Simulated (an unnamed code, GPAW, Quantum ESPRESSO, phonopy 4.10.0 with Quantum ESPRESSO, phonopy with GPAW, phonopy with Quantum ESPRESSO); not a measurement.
## BaS: vibrational entropy S against temperature, fitted and tested on a withheld row

System: BaS, 1 Ba and 1 S in the cell, space group Fm-3m. Cell as run: a = 4.444, b = 4.444, c = 4.444 Å, angles 60.0, 60.0, 60.0°, 2 atoms.

Method: DFT LDA, plane waves, GBRV ultrasoft pseudopotentials (phonopy 4.10.0 with Quantum ESPRESSO 7.5). Settings shared by all rows: X LDA, P GBRV ultrasoft, cutoff 40 Ry, smearing width 0.002 Ry, 3×3×3 k-mesh, own relaxed cell on, 2×2×2 supercell, displacement 0.02 Å, n displaced cells 2. These are harmonic frequencies at zero temperature: anharmonic shifts and linewidths and thermal expansion are left out. Spin-orbit coupling is left out, which can matter for the heavy elements here. The q mesh stands for a supercell only 8.9 Å across, so branches between the solved wavevectors are rough.

Harmonic thermodynamic functions per atom, summed by phonopy over a mesh off the zone centre; melting is ignored.

The table, with one value held back:

```tsv
temperature (K)	vibrational entropy S (J/mol-atom/K)
0	0.00
50	4.96
100	14.82
200	29.39
300	38.94
400	?
500	51.38
600	55.87
700	59.69
800	63.00
900	65.92
1000	68.54
```

Q: What vibrational entropy S should the row at temperature = 400 K hold? Fit a suitable law to the other rows.

**Law.** At high temperature the harmonic entropy is S = 3R [ln(T/θ₀) + 1] + b/T², with kθ₀ the geometric mean of ħω, so S − 3R ln T is a straight line in 1/T² (3R = 24.943 J/(mol K), T in K). Only rows from 300 K up are used. In symbols, S − 3R ln T = c0 + c1 (10⁴/T²), with vibrational entropy S in J/mol-atom/K.

**Fit.** Least squares on 7 rows: the means are 0.0338953 for 10⁴/T² and -103.661 for S − 3R ln T; the sums about the means are Sxx = 0.00758787 and Sxy = 0.032369. So c1 = Sxy/Sxx = 4.2659 and c0 = -103.661 − c1 × 0.0338953 = -103.806.

```tsv
temperature (K)	10⁴/T²	S − 3R ln T	computed	fit	computed − fit
300	0.11111	-103.3317	38.94	38.940	0.000
500	0.04	-103.6335	51.38	51.378	0.002
600	0.027778	-103.6912	55.87	55.874	-0.004
700	0.020408	-103.7162	59.69	59.687	0.003
800	0.015625	-103.7369	63.00	62.998	0.002
900	0.012346	-103.7549	65.92	65.922	-0.002
1000	0.01	-103.7629	68.54	68.540	0.000
```

The intercept is 3R (1 − ln θ₀), so θ₀ = exp(1 − c0/3R) = 174 K, or 121 cm⁻¹.

**Prediction.** At temperature = 400 K, 10⁴/T² = 0.0625, the fit gives S − 3R ln T = -103.5394, so the law predicts 45.908 J/mol-atom/K. The computed value is 45.91 J/mol-atom/K, within one unit of its last digit of the prediction. The row lies between fitted rows, so this is an interpolation.

The run (Quantum ESPRESSO, forces on displaced supercells, LDA, BaS, 2 atoms in the unit cell, k-mesh 3×3×3, supercell 2×2×2) took 5.2 min on 4 threads of Arm Neoverse V1, shared host.

[Host names and launcher messages were left out of these logs when they were recorded.]

[Logs are printed without paths, hosts, clocks, repeated set-up lines and the standing remarks that a program may print on its own settings, such as how far it seeks lower states.]

[Hosts, paths, dates, database ids (printed as entryN), source tags and the programs' standing remarks are cut or masked in the printed files.]
